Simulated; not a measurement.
## TaN (Fm-3m): energy less the reference against strain, fitted and tested on a withheld row

System: TaN (Fm-3m), 1 N and 1 Ta in the cell. From the study “TaN (Fm-3m) under biaxial strain in the (001) plane”.

Method: DFT LDA, scalar-relativistic, plane waves, PAW; PAW set soft_1. Settings shared by all rows: cutoff 420 eV, 16×16×16 k-mesh. Spin-orbit coupling is left out, which can matter for the heavy elements here. The PAW files were made for PBE; the program adapts parts of them to the functional of the run, but their partial waves stay those of PBE, an approximation that was not tested in this session. Only the zone centre was solved, so an instability at another wavevector cannot show here.

Stress is positive in compression; energies are extrapolated to zero smearing, and E0 is that at rest; the edges not held and the atoms are relaxed in each cell; all runs use 16×16×16 k points and Methfessel-Paxton smearing of 0.2 eV.

The table, with one value held back:

```csv
strain (%),energy less the reference (meV/atom)
-4,106.9
-3,58.0
-2,?
-1,5.9
0,0.0
1,5.3
2,20.8
3,46.0
4,79.6
```

**Question.** Fit the rows given and predict the energy less the reference at strain = -2 %.

**Law.** Counted from rest, the energy starts with the square of the strain, and a cubic term holds the first anharmonic part. In symbols, E = c2 x² + c3 x³, x in %, with energy less the reference in meV/atom.

**Fit.** Least squares on 7 rows gives c2 = 5.8111 and c3 = -0.21525.

```
strain (%)  computed     fit  computed − fit
        -4     106.9  106.75            0.15
        -3      58.0   58.11           -0.11
        -1       5.9    6.03           -0.13
         1       5.3    5.60           -0.30
         2      20.8   21.52           -0.72
         3      46.0   46.49           -0.49
         4      79.6   79.20            0.40
```

The cubic term is negative, so stretching costs less than compression of the same size.

**Prediction.** At strain = -2 % the law predicts 24.97 meV/atom. The computed value is 24.7 meV/atom, 0.27 below the prediction. The row lies between fitted rows, so this is an interpolation. The miss is smaller than the rms residual of the fit, 0.39.

Wall times in the study that this comes from, which may hold more runs than are used here (LDA, TaN, 2 atoms, k-mesh 16×16×16, cutoff 420 eV), all on 4 threads of Arm Neoverse V1, shared host:

| run | runs | wall time |
| --- | --- | --- |
| cell relaxation | 10 | 3.4 to 14 s each |
| DFPT phonons | 9 | 8.8 to 28 s each |

[Logs are printed without paths, hosts, clocks, repeated set-up lines and the standing remarks that a program may print on its own settings, such as how far it seeks lower states.]

[Hosts, paths, dates, database ids (printed as entryN), source tags and the programs' standing remarks are cut or masked in the printed files.]
